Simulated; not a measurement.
**Mg_i (void) (+1) in a 54-atom cell of SiC (F-43m)**

Aim: the structure, spin and electronic states of Mg_i (void) in SiC (F-43m) with charge +1. The model is a cell of 54 host atoms with 1 Mg put in.

Calculated with an electronic-structure code; plane-wave PAW DFT, r2SCAN; relaxation and single points of a defect supercell at fixed charge in a uniform background.

### 1. The starting structure

The cell holds 55 atoms: 27 Si, 27 C and 1 Mg. Cell: a = 9.242 Å, b = 9.242 Å, c = 9.242 Å, α = 60.0°, β = 60.0°, γ = 60.0°. It derives from SiC (space group F-43m). Nearest the centre at fractional (0.250, 0.250, 0.917): Mg55 at 0.00 Å, Si25 at 1.89 Å, Si7 at 1.89 Å, Si19 at 1.89 Å, Si29 at 1.89 Å, C20 at 2.18 Å, C8 at 2.18 Å, C2 at 2.18 Å. The cell carries charge +1.

Known beforehand: the electronic dielectric constant, 7.06, and the static one, 10.43, computed on the host (DFPT, PBEsol, on the r2SCAN cell), and a cell off the functional's own equilibrium shifts the ionic part.

The cell's shortest repeat is 9.2 Å.

Spin is on, and the cell's moment is fixed at 1 μB.

### 2. Relaxation, r2SCAN

Each atom starts 0.05 Å or so off its site in a random direction: a symmetric start keeps its symmetry, and would miss off-centre moves and Jahn–Teller distortions. Forces are taken on a 2×2×2 shifted mesh. The cell holds 1 electron fewer than the neutral one, with a uniform background that keeps it neutral on the whole. The electron count is odd, so at least one spin is unpaired; this run locks the moment at 1 μB.

Contents of qp1_M1.relax/input.yaml:

```yaml
crystal:
  lattice:
    - [0.0, 6.53488873, 6.53488873]
    - [6.53488873, 0.0, 6.53488873]
    - [6.53488873, 6.53488873, 0.0]
  atoms:
    - { symbol: Si, position: [0.0, 0.0, 0.0] }
    - { symbol: C, position: [0.08333333, 0.08333333, 0.08333333] }
    - { symbol: Si, position: [0.0, 0.0, 0.33333333] }
    - { symbol: C, position: [0.08333333, 0.08333333, 0.41666667] }
    - { symbol: Si, position: [0.0, 0.0, 0.66666667] }
    - { symbol: C, position: [0.08333333, 0.08333333, 0.75] }
    - { symbol: Si, position: [0.0, 0.33333333, 0.0] }
    - { symbol: C, position: [0.08333333, 0.41666667, 0.08333333] }
    - { symbol: Si, position: [0.0, 0.33333333, 0.33333333] }
    - { symbol: C, position: [0.08333333, 0.41666667, 0.41666667] }
    - { symbol: Si, position: [0.0, 0.33333333, 0.66666667] }
    - { symbol: C, position: [0.08333333, 0.41666667, 0.75] }
    - { symbol: Si, position: [0.0, 0.66666667, 0.0] }
    - { symbol: C, position: [0.08333333, 0.75, 0.08333333] }
    - { symbol: Si, position: [0.0, 0.66666667, 0.33333333] }
    - { symbol: C, position: [0.08333333, 0.75, 0.41666667] }
    - { symbol: Si, position: [0.0, 0.66666667, 0.66666667] }
    - { symbol: C, position: [0.08333333, 0.75, 0.75] }
    - { symbol: Si, position: [0.33333333, 0.0, 0.0] }
    - { symbol: C, position: [0.41666667, 0.08333333, 0.08333333] }
    - { symbol: Si, position: [0.33333333, 0.0, 0.33333333] }
    - { symbol: C, position: [0.41666667, 0.08333333, 0.41666667] }
    - { symbol: Si, position: [0.33333333, 0.0, 0.66666667] }
    - { symbol: C, position: [0.41666667, 0.08333333, 0.75] }
    - { symbol: Si, position: [0.33333333, 0.33333333, 0.0] }
    - { symbol: C, position: [0.41666667, 0.41666667, 0.08333333] }
    - { symbol: Si, position: [0.33333333, 0.33333333, 0.33333333] }
    - { symbol: C, position: [0.41666667, 0.41666667, 0.41666667] }
    - { symbol: Si, position: [0.33333333, 0.33333333, 0.66666667] }
    - { symbol: C, position: [0.41666667, 0.41666667, 0.75] }
    - { symbol: Si, position: [0.33333333, 0.66666667, 0.0] }
    - { symbol: C, position: [0.41666667, 0.75, 0.08333333] }
    - { symbol: Si, position: [0.33333333, 0.66666667, 0.33333333] }
    - { symbol: C, position: [0.41666667, 0.75, 0.41666667] }
    - { symbol: Si, position: [0.33333333, 0.66666667, 0.66666667] }
    - { symbol: C, position: [0.41666667, 0.75, 0.75] }
    - { symbol: Si, position: [0.66666667, 0.0, 0.0] }
    - { symbol: C, position: [0.75, 0.08333333, 0.08333333] }
    - { symbol: Si, position: [0.66666667, 0.0, 0.33333333] }
    - { symbol: C, position: [0.75, 0.08333333, 0.41666667] }
    - { symbol: Si, position: [0.66666667, 0.0, 0.66666667] }
    - { symbol: C, position: [0.75, 0.08333333, 0.75] }
    - { symbol: Si, position: [0.66666667, 0.33333333, 0.0] }
    - { symbol: C, position: [0.75, 0.41666667, 0.08333333] }
    - { symbol: Si, position: [0.66666667, 0.33333333, 0.33333333] }
    - { symbol: C, position: [0.75, 0.41666667, 0.41666667] }
    - { symbol: Si, position: [0.66666667, 0.33333333, 0.66666667] }
    - { symbol: C, position: [0.75, 0.41666667, 0.75] }
    - { symbol: Si, position: [0.66666667, 0.66666667, 0.0] }
    - { symbol: C, position: [0.75, 0.75, 0.08333333] }
    - { symbol: Si, position: [0.66666667, 0.66666667, 0.33333333] }
    - { symbol: C, position: [0.75, 0.75, 0.41666667] }
    - { symbol: Si, position: [0.66666667, 0.66666667, 0.66666667] }
    - { symbol: C, position: [0.75, 0.75, 0.75] }
    - { symbol: Mg, position: [0.25, 0.25, 0.916667] }
  host:
    repeats: [3, 3, 3]
    atoms:
      - { symbol: Si, position: [0.0, 0.0, 0.0] }
      - { symbol: C, position: [0.25, 0.25, 0.25] }
total_charge: 1
basis:
  ecutwfc: 500
  xc_grid: 2
hamiltonian:
  xc: r2scan
  pseudopotentials: { kind: paw, paw: { folder: soft_1 } }
kpoints:
  mp_grid: { grid: [2, 2, 2], shift: [0.5, 0.5, 0.5] }
magnetization:
  spin_polarized: true
  initial_magnetization: 1
  spin_locking: { lock_magnetization: hard }
scf:
  occupations: { method: fixed }
  max_iter: 80
output:
  forces: true
  charged_corrections:
    epsilon: 7.06
    static_epsilon: 10.43
    defect_position: [0.25, 0.25, 0.916667]
relax:
  f_tol: 0.02
  max_steps: 80
  random_displacement: { amplitude: 0.05, seed: 621 }
checkpoint:
  write: "../qp1_M1.relax.run"
  compress: false
  write_wavefunctions: true
  write_every: 100000
```

Run with:

```
> dft run input.yaml --threads 4 --pin off --max-ram 7536MiB --backend cpu --events-out ev --progress --plain --runs-dir out
```

Numbers of over 12 decimals in the logs are rounded to 6 here.

What it wrote:

```text
[... repeated set-up lines and file paths are left out, and long positions are rounded to six places ...]
Warning: This run holds its total moment fixed (magnetization.spin_locking.lock_magnetization: hard) and mixes its density by anderson or broyden (scf.mixing.algorithm, typed or taken by auto). [...]
Engine: dft, aarch64-unknown-linux-gnu
Pseudopotentials: kind: paw
Pseudopotential: Si, paw, valence charge 4, recommended cutoff 500 eV (meta_gga), soft_1/Si.paw
Pseudopotential: C, paw, valence charge 4, recommended cutoff 500 eV (meta_gga), soft_1/C.paw
Pseudopotential: Mg, paw, valence charge 10, recommended cutoff 500 eV (meta_gga), soft_1/Mg.paw
Functional definition: r2SCAN
  parameter k0 = 0.174
  parameter k1 = 0.065
  parameter a1 = 4.9479
  exchange = r2scan_x(k0 = k0, k1 = k1, a1 = a1)
  correlation = r2scan_c
Crystal: 55 atoms, lattice volume = 558.142 Å³
Basis set: ecut = 500 eV, 14163 PW (Γ), exchange–correlation on 144×144×144 points (8 copies of the dense FFT grid, shifted against one another)
Bands: 168, of which v1, the nominal top of the filled ones, is band 113 counted from 1 (112 counted from 0)
Symmetry: 1 space group operations
k-points: 4 of 8 (time reversal used)
Non-local potential: Si, projectors of the file, l = 0: 2, l = 1: 2, l = 2: 1
Non-local potential: C, projectors of the file, l = 0: 2, l = 1: 2, l = 2: 1
Non-local potential: Mg, projectors of the file, l = 0: 3, l = 1: 2, l = 2: 1
PAW form: soft (Blöchl's): semilocal exchange-correlation on the pseudo side does not see the compensation charge
PAW frozen core: Si, regenerated for the run's functional (the file was generated under x = pbe(κ = 0.804, μ = 0.219515), c = pbe(β = 0.066725))
PAW frozen core: C, regenerated for the run's functional (the file was generated under x = pbe(κ = 0.804, μ = 0.219515), c = pbe(β = 0.066725))
PAW frozen core: Mg, regenerated for the run's functional (the file was generated under x = pbe(κ = 0.804, μ = 0.219515), c = pbe(β = 0.066725))
PAW one-centre angular grid: Si, 302 points (default); XC on 160 Gauss nodes
PAW one-centre angular grid: C, 302 points (default); XC on 219 of its mesh's 2255 points in the sphere
PAW one-centre angular grid: Mg, 302 points (default); XC on 224 Gauss nodes
Initial density: superposition of atomic densities (chi_scale 0.1, normalization cell, long waves kept (reshape's long-wave potential 0.20 eV rms))
Starting moments: Σ|m| = 1 μB on 55 of 55 sites
Initial wavefunctions: pseudopotential atomic-orbital guess
Functional: x = r2scan, c = r2scan; τ floored in thin density (d = 2e-4 eV/Å³)
SCF iter   1: F=—  HF=-26026.141840 eV  |F-HF|=—  |Δ(HF+E_count)|=         —  Δρ=7.26e-2 (↑7.16e-2 ↓7.26e-2)  dr2=1.47e2  dr2_τ=3.72e0  dr2_m=7.61e-3  M=1.000 μB ∫|m|=1.000 μB  β_m=1.20  ethr=3.10e-3  ⟨swp⟩=5.0  Hψ=4704  notcnv=0  defer=398
preconditioner: auto → Resta (q_TF=auto, 2.345 Å⁻¹)  ε∞=3.9  [insulator: Δε(μ)=0.352 eV  Ē_g=13.657 eV  n_scr=112 (ndim 8)  ℏωp=23.2 eV  f_vac=0.000  ε∞_Penn≈3.9]
spin=Collinear: Resta preconditioning applied to the charge; magnetization (m = ρ↑ − ρ↓) channel mixes plain (no charge-response kernel on spin).
SCF iter   2: F=—  HF=-25997.492993 eV  |F-HF|=—  |Δ(HF+E_count)|=    2.86e1  Δρ=4.25e-2 (↑4.22e-2 ↓4.25e-2)  dr2=4.96e1  dr2_τ=1.90e-1  dr2_m=1.04e-3  M=1.000 μB ∫|m|=1.027 μB  β_m=1.20  ethr=3.10e-3  ⟨swp⟩=3.0  Hψ=2369  notcnv=0  defer=418  κ⁻¹=1.0e0(r=1)
SCF iter   3: F=—  HF=-25987.678420 eV  |F-HF|=—  |Δ(HF+E_count)|=    9.81e0  Δρ=1.59e-2 (↑1.58e-2 ↓1.59e-2)  dr2=4.13e0  dr2_τ=1.88e-2  dr2_m=7.52e-4  M=1.000 μB ∫|m|=1.112 μB  β_m=1.20  ethr=3.10e-3  ⟨swp⟩=3.0  Hψ=2116  notcnv=0  defer=402  κ⁻¹=6.3e-2(r=2)
SCF iter   4: F=—  HF=-25988.051692 eV  |F-HF|=—  |Δ(HF+E_count)|=   3.73e-1  Δρ=1.04e-2 (↑1.04e-2 ↓1.04e-2)  dr2=1.37e0  dr2_τ=7.40e-3  dr2_m=2.94e-4  M=1.000 μB ∫|m|=1.071 μB  β_m=1.20  ethr=1.84e-3  ⟨swp⟩=3.0  Hψ=2022  notcnv=0  defer=424  κ⁻¹=3.8e-3(r=3)
SCF iter   5: F=—  HF=-25988.272243 eV  |F-HF|=—  |Δ(HF+E_count)|=   2.21e-1  Δρ=1.40e-3 (↑1.28e-3 ↓1.40e-3)  dr2=4.62e-2  dr2_τ=2.49e-4  dr2_m=5.39e-4  M=1.000 μB ∫|m|=1.026 μB  β_m=1.20  ethr=6.08e-4  ⟨swp⟩=3.0  Hψ=1850  notcnv=0  defer=424  κ⁻¹=1.7e-4(r=4)
SCF iter   6: F=—  HF=-25988.280174 eV  |F-HF|=—  |Δ(HF+E_count)|=   7.93e-3  Δρ=7.56e-4 (↑7.35e-4 ↓7.56e-4)  dr2=1.11e-2  dr2_τ=5.33e-5  dr2_m=8.79e-5  M=1.000 μB ∫|m|=1.039 μB  β_m=1.20  ethr=2.05e-5  ⟨swp⟩=2.8  Hψ=1782  notcnv=0  defer=428  κ⁻¹=6.7e-5(r=5)
SCF iter   7: F=—  HF=-25988.280590 eV  |F-HF|=—  |Δ(HF+E_count)|=   4.15e-4  Δρ=3.64e-4 (↑3.36e-4 ↓3.64e-4)  dr2=1.53e-3  dr2_τ=1.32e-5  dr2_m=3.47e-5  M=1.000 μB ∫|m|=1.044 μB  β_m=1.20  ethr=4.92e-6  ⟨swp⟩=3.0  Hψ=1642  notcnv=0  defer=428  κ⁻¹=1.0e-5(r=6)
SCF iter   8: F=—  HF=-25988.280989 eV  |F-HF|=—  |Δ(HF+E_count)|=   4.00e-4  Δρ=1.85e-4 (↑1.85e-4 ↓1.83e-4)  dr2=4.66e-4  dr2_τ=3.21e-6  dr2_m=4.07e-6  M=1.000 μB ∫|m|=1.037 μB  β_m=1.20  ethr=6.78e-7  ⟨swp⟩=2.1  Hψ=2034  notcnv=0  defer=428  κ⁻¹=3.6e-6(r=7)
SCF iter   9: F=—  HF=-25988.281177 eV  |F-HF|=—  |Δ(HF+E_count)|=   1.87e-4  Δρ=7.15e-5 (↑7.15e-5 ↓6.99e-5)  dr2=7.25e-5  dr2_τ=5.63e-7  dr2_m=3.37e-6  M=1.000 μB ∫|m|=1.036 μB  β_m=1.20  ethr=2.07e-7  ⟨swp⟩=2.1  Hψ=1851  notcnv=0  defer=428  κ⁻¹=7.4e-7(r=8)
SCF iter  10: F=—  HF=-25988.281214 eV  |F-HF|=—  |Δ(HF+E_count)|=   3.70e-5  Δρ=2.90e-5 (↑2.45e-5 ↓2.90e-5)  dr2=1.32e-5  dr2_τ=5.86e-8  dr2_m=4.13e-7  M=1.000 μB ∫|m|=1.037 μB  β_m=1.20  ethr=3.22e-8  ⟨swp⟩=2.1  Hψ=1827  notcnv=0  defer=428  κ⁻¹=3.5e-7(r=8)
SCF iter  11: F=—  HF=-25988.281219 eV  |F-HF|=—  |Δ(HF+E_count)|=   5.59e-6  Δρ=1.13e-5 (↑9.78e-6 ↓1.13e-5)  dr2=2.06e-6  dr2_τ=1.67e-8  dr2_m=1.10e-7  M=1.000 μB ∫|m|=1.038 μB  β_m=1.20  ethr=4.44e-9  ⟨swp⟩=4.0  Hψ=3787  notcnv=0  κ⁻¹=9.0e-7(r=8)
SCF iter  12: F=-25988.281220 eV  HF=-25988.281220 eV  |F-HF|=1.43e-8  |Δ(HF+E_count)|=   6.92e-7  Δρ=5.50e-6 (↑5.48e-6 ↓5.50e-6)  dr2=6.18e-7  dr2_τ=2.70e-9  dr2_m=5.02e-9  M=1.000 μB ∫|m|=1.037 μB  ethr=9.15e-10  ⟨swp⟩=3.2  Hψ=3154  notcnv=0
SCF 1 converged in 12 iterations: F = -25988.281220 eV  dr2 = 6.18e-7
  greatest PAW one-centre occupation: 1.000 electrons in one spin orbital (limit 2), on the Mg atom at site 54 (counted from 0), in its partial waves of l = 1
relax step   1: F+E_penalty+E_count = -25988.28121996 eV  Δ(F+E_penalty+E_count) = +0.000e0 eV  max|allowed force component| = 8.822e0 eV/Å  Δτ_max = 0.0000 Å  (12 SCF iters, dr2 threshold 1.00e-5 eV, accepted)
[... the SCF cycles and remarks between the steps are left out from here to the last step ...]
relax step   2: F+E_penalty+E_count = -25994.63529988 eV  Δ(F+E_penalty+E_count) = -6.354e0 eV  max|allowed force component| = 2.643e0 eV/Å  Δτ_max = 0.1967 Å  (8 SCF iters, dr2 threshold 1.00e-4 eV, accepted)
relax step   3: F+E_penalty+E_count = -25995.50556939 eV  Δ(F+E_penalty+E_count) = -8.703e-1 eV  max|allowed force component| = 1.852e-1 eV/Å  Δτ_max = 0.0808 Å  (7 SCF iters, dr2 threshold 1.00e-4 eV, accepted)
relax step   4: F+E_penalty+E_count = -25995.51959678 eV  Δ(F+E_penalty+E_count) = -1.403e-2 eV  max|allowed force component| = 5.532e-2 eV/Å  Δτ_max = 0.0136 Å  (7 SCF iters, dr2 threshold 2.14e-6 eV, accepted)
SCF iter   1: F=—  HF=-25995.520363 eV  |F-HF|=—  |Δ(HF+E_count)|=         —  Δρ=9.77e-5 (↑9.44e-5 ↓9.77e-5)  dr2=2.36e-4  dr2_τ=4.11e-5  dr2_m=2.46e-7  M=1.000 μB ∫|m|=1.036 μB  β_m=1.20  ethr=1.41e-6  ⟨swp⟩=5.0  Hψ=2650  notcnv=0  defer=428
SCF iter   2: F=—  HF=-25995.520374 eV  |F-HF|=—  |Δ(HF+E_count)|=   1.12e-5  Δρ=7.04e-5 (↑7.01e-5 ↓7.04e-5)  dr2=1.19e-4  dr2_τ=1.60e-7  dr2_m=1.54e-8  M=1.000 μB ∫|m|=1.036 μB  β_m=1.20  ethr=1.05e-7  ⟨swp⟩=2.8  Hψ=1972  notcnv=0  defer=428  κ⁻¹=1.0e0(r=1)
SCF iter   3: F=—  HF=-25995.520359 eV  |F-HF|=—  |Δ(HF+E_count)|=   1.52e-5  Δρ=3.10e-5 (↑3.09e-5 ↓3.10e-5)  dr2=1.94e-5  dr2_τ=5.81e-8  dr2_m=3.57e-9  M=1.000 μB ∫|m|=1.036 μB  β_m=1.20  ethr=5.27e-8  ⟨swp⟩=2.5  Hψ=1625  notcnv=0  defer=394  κ⁻¹=2.5e-1(r=2)
SCF iter   4: F=—  HF=-25995.520129 eV  |F-HF|=—  |Δ(HF+E_count)|=   2.30e-4  Δρ=1.28e-5 (↑1.28e-5 ↓1.28e-5)  dr2=3.44e-6  dr2_τ=1.16e-8  dr2_m=1.42e-9  M=1.000 μB ∫|m|=1.036 μB  β_m=1.20  ethr=8.64e-9  ⟨swp⟩=2.0  Hψ=1541  notcnv=0  defer=394  κ⁻¹=7.8e-3(r=3)
SCF iter   5: F=—  HF=-25995.520130 eV  |F-HF|=—  |Δ(HF+E_count)|=   5.46e-7  Δρ=3.99e-6 (↑3.99e-6 ↓3.94e-6)  dr2=2.49e-7  dr2_τ=1.29e-9  dr2_m=1.63e-9  M=1.000 μB ∫|m|=1.036 μB  β_m=1.20  ethr=1.53e-9  ⟨swp⟩=2.0  Hψ=1698  notcnv=0  defer=394  κ⁻¹=4.5e-4(r=4)
SCF iter   6: F=—  HF=-25995.520130 eV  |F-HF|=—  |Δ(HF+E_count)|=   6.30e-8  Δρ=2.25e-6 (↑2.18e-6 ↓2.25e-6)  dr2=7.39e-8  dr2_τ=3.24e-10  dr2_m=6.62e-10  M=1.000 μB ∫|m|=1.036 μB  β_m=1.20  ethr=4.44e-11  ⟨swp⟩=4.0  Hψ=3721  notcnv=0  κ⁻¹=3.1e-4(r=5)
SCF iter   7: F=-25995.520130 eV  HF=-25995.520130 eV  |F-HF|=3.19e-9  |Δ(HF+E_count)|=   2.87e-8  Δρ=6.35e-7 (↑5.98e-7 ↓6.35e-7)  dr2=5.66e-9  dr2_τ=3.10e-11  dr2_m=2.24e-10  M=1.000 μB ∫|m|=1.036 μB  ethr=3.28e-11  ⟨swp⟩=3.5  Hψ=3129  notcnv=0
SCF 5 converged in 7 iterations: F = -25995.520130 eV  dr2 = 5.66e-9
relax step   5: F+E_penalty+E_count = -25995.52012986 eV  Δ(F+E_penalty+E_count) = -5.331e-4 eV  max|allowed force component| = 9.721e-3 eV/Å  Δτ_max = 0.0026 Å  (7 SCF iters, accepted)
NSCF: frozen V_eff on 4 k-points
the band table was solved once a step of the walk had ended and its energy, with any forces and stress, was formed, with the checks that follow a solve (7911 applications of the Hamiltonian). They found nothing against the state; [...]
iter 1 solved again at ethr=2.53e-12 eV; its pass at ethr=3.10e-3 eV (dr2=5.68e-9 eV) is discarded
SCF iter   1: F=—  HF=-25995.520130 eV  |F-HF|=—  |Δ(HF+E_count)|=         —  Δρ=6.35e-7 (↑5.97e-7 ↓6.35e-7)  dr2=5.67e-9  dr2_τ=3.08e-11  dr2_m=2.22e-10  M=1.000 μB ∫|m|=1.036 μB  β_m=1.20  ethr=2.53e-12  ⟨swp⟩=2.0  Hψ=4602  notcnv=0
SCF iter   2: F=-25995.520130 eV  HF=-25995.520130 eV  |F-HF|=1.84e-9  |Δ(HF+E_count)|=   2.18e-9  Δρ=4.47e-7 (↑4.36e-7 ↓4.47e-7)  dr2=3.07e-9  dr2_τ=1.60e-11  dr2_m=1.44e-11  M=1.000 μB ∫|m|=1.036 μB  ethr=2.52e-12  ⟨swp⟩=2.0  Hψ=2276  notcnv=0
SCF 6 converged in 2 iterations: F = -25995.520130 eV  dr2 = 3.07e-9
NSCF: frozen V_eff on 4 k-points
the band table was solved once a step of the walk had ended and its energy, with any forces and stress, was formed, with the checks that follow a solve (4954 applications of the Hamiltonian). They found nothing against the state; [...]
SCF converged after 2 iterations
Stability not checked: this state was not tested for a lower state beside it, because the mixer in use, unlike msr1, does not test its closes by its own steps (another_mixer; see scf.mixing.algorithm and scf.lower_state_search)
Magnetization: 1.0000 μB (113.0000 up, 112.0000 down)
Absolute magnetization: 1.0405 μB (∫|ρ↑−ρ↓|, with the PAW one-centre terms)
Spin contamination: 0.0010 ħ² per cell (⟨S²⟩ above its minimum at these occupations)
Per-site moments (μB) at R_I (Å): [(0.00393013, 0.774587), (0.00238771, 0.784287), (0.00423162, 0.775232), [... 52 left out ...]
Free energy (F): -25995.520130 eV
Harris-Foulkes:  -25995.520130 eV  (|F-HF|=1.84e-9)
Internal energy: -25995.520130 eV  (E = F + TS)
E sigma→0 (E₀):  -25995.520130 eV
Fermi energy:    12.014946 (↑ 12.201584, ↓ 9.561874) eV
--- Per-component energies (eV) ---
  E_band       = 413.574215
  E_kinetic    = 3686.478256
  E_local      = -4588.876417  (includes V_loc(G=0)·N_el)
  E_nonlocal   = 1382.755166
  E_hartree    = 1650.979368
  E_xc         = -2761.966348
  E_vxc        = -3214.450256  (∫ρ·V_xc dr)
  E_paw        = -17038.843688  (= ΣΔE_a)
  E_vpaw       = -304.316867  (= ΣTr[D̂ρ^β])
  E_aug_tail   = 0.000369  (compensation charges beyond the density's cutoff)
  E_vtau       = 150.025655  (kinetic-family band-sum trace: ∫τ·v_τ [+ j·A + Jᵃ·Aᵃ] dr)
  E_ewald      = -8323.288039
  E_core_change = -2.758797  (= ΣΔE_core)
  E_smearing   = -0.000000  (= −TS)
  E_closure    = -0.000000  (closes the sum)
  E_deformation_potential = 18.513270  (in the stress; not in F)
  Σ components = -25995.520130   (vs F -25995.520130, Δ=0.00e0)
--- Forces (eV/Å), atoms counted from 1 ---
  atom   1  Si     0.00277189     0.00190387    -0.00259809
  atom   2  C      0.00167428     0.00222581    -0.00314978
  [... 4 atoms left out ...]
  atom   7  Si     0.00970207     0.00416729     0.00638922
  atom   8  C     -0.00364636    -0.00174933    -0.00084708
  [... 10 atoms left out ...]
  atom  19  Si    -0.00550396     0.00001255     0.00177482
  atom  20  C     -0.00137820    -0.00320747     0.00065505
  [... 3 atoms left out ...]
  atom  24  C     -0.00202200     0.00430984     0.00352860
  atom  25  Si    -0.00132319    -0.00336560    -0.00402591
  [... 3 atoms left out ...]
  atom  29  Si     0.00033168    -0.00625735     0.00067387
  atom  30  C     -0.00032607    -0.00213984    -0.00213439
  [... 24 atoms left out ...]
  atom  55  Mg     0.00255512    -0.00251346    -0.00643584
  max |Σ_I F_I| component: 3.98e-3 eV/Å
--- Charged-cell corrections in eV (Makov–Payne, q = +1.000 e, ε = 10.430) ---
  F (periodic)     = -25995.520130  (uncorrected; the corrections below are reported, never added to it)
  E_corr1          = +0.242156  (monopole, q²α_M/2εL)
  F Makov-Payne    = -25995.277974  (F + E_corr1; no measured alignment; for a localised charge, not one spread in a band: unchecked)
  no potential alignment in this run, which stands beside a crystal: run the host's input off dft write-host-input, and read the two finished runs by dft place-levels (neither reads a slab, a wire or a sheet, whose cell leaves a vacuum)
--- Band table (eV; the first three rows and the last of 8) ---
  k-point 0 ↑: bands = ["-68.1136", "-33.2627", "-33.2625", "-33.2621", [... 160 left out ...] "18.5373", "18.5399", "18.6133", "18.8460"]
  k-point 1 ↑: bands = ["-68.1136", "-33.2627", "-33.2625", "-33.2621", [... 160 left out ...] "18.2528", "18.3251", "18.3806", "18.5283"]
  [... further k-points left out ...]
--- Relaxed structure (5 steps of the walk, 5 accepted, 0 SCFs on fresh bases) ---
  F+E_penalty+E_count = -25995.52012986 eV   max|allowed force component| = 9.721e-3 eV/Å
  atoms:
    - { symbol: Si, position: [-5.793223738964124e-5, 0.000326, -0.001472] }
    - { symbol: C, position: [0.083919, 0.084452, 0.082659] }
    [... 4 atoms left out ...]
    - { symbol: Si, position: [-0.032100, 0.345660, 0.009467] }
    - { symbol: C, position: [0.084206, 0.416803, 0.082709] }
    [... 10 atoms left out ...]
    - { symbol: Si, position: [0.343514, -0.032020, 0.011744] }
    - { symbol: C, position: [0.416738, 0.084294, 0.082737] }
    [... 3 atoms left out ...]
    - { symbol: C, position: [0.416675, 0.084001, 0.750362] }
    - { symbol: Si, position: [0.344568, 0.344627, 0.010485] }
    [... 3 atoms left out ...]
    - { symbol: Si, position: [0.345761, 0.343636, 0.633818] }
    - { symbol: C, position: [0.416764, 0.416848, 0.750163] }
    [... 24 atoms left out ...]
    - { symbol: Mg, position: [0.250417, 0.250485, 0.916280] }
```

Wall time 5.4 min (4 threads of Arm Neoverse V1, shared host); peak memory 3.4 GiB.

Relaxation path:

```tsv
step	energy less that of the first step (eV)	largest force component (eV/Å)
1	0.0000	8.8221
2	-6.3541	2.6433
3	-7.2243	0.1852
4	-7.2384	0.0553
5	-7.2389	0.0097
```

The atoms that moved most (Å, from the sites as typed, ahead of the random displacement, the mean shift of all atoms taken out):

```tsv
atom	dx	dy	dz	length
Si29	-0.149	-0.134	0.143	0.246
Si19	-0.134	0.143	-0.148	0.245
Si7	0.141	-0.149	-0.135	0.245
Si25	0.141	0.141	0.141	0.245
C28	-0.061	-0.064	0.063	0.108
C26	0.062	0.062	0.062	0.108
C44	0.063	-0.060	-0.064	0.108
C32	-0.064	0.062	-0.060	0.108
```

The largest force component ends at 0.0097 eV/Å, within the tolerance of 0.02 eV/Å. The energy fell by 7.24 eV, counted from the randomly displaced start.

Neighbours of Mg55 at the end:

```tsv
atom	distance (Å)
Si29	2.131
Si25	2.132
Si19	2.132
Si7	2.132
C24	2.172
C12	2.172
C2	2.173
C30	2.174
C8	2.174
C20	2.175
```

(Part 1 of 2 ends here.)

[Logs are printed without paths, hosts, clocks, repeated set-up lines and the standing remarks that a program may print on its own settings, such as how far it seeks lower states.]

[Hosts, paths, dates, database ids (printed as entryN), source tags and the programs' standing remarks are cut or masked in the printed files.]

[A defect's name tells the site on which it was built; relaxed atoms can leave that site.]

[For some hosts the program warned that the k-mesh of the response run may be too coarse for force constants and the static dielectric constant; such warnings are not shown here.]
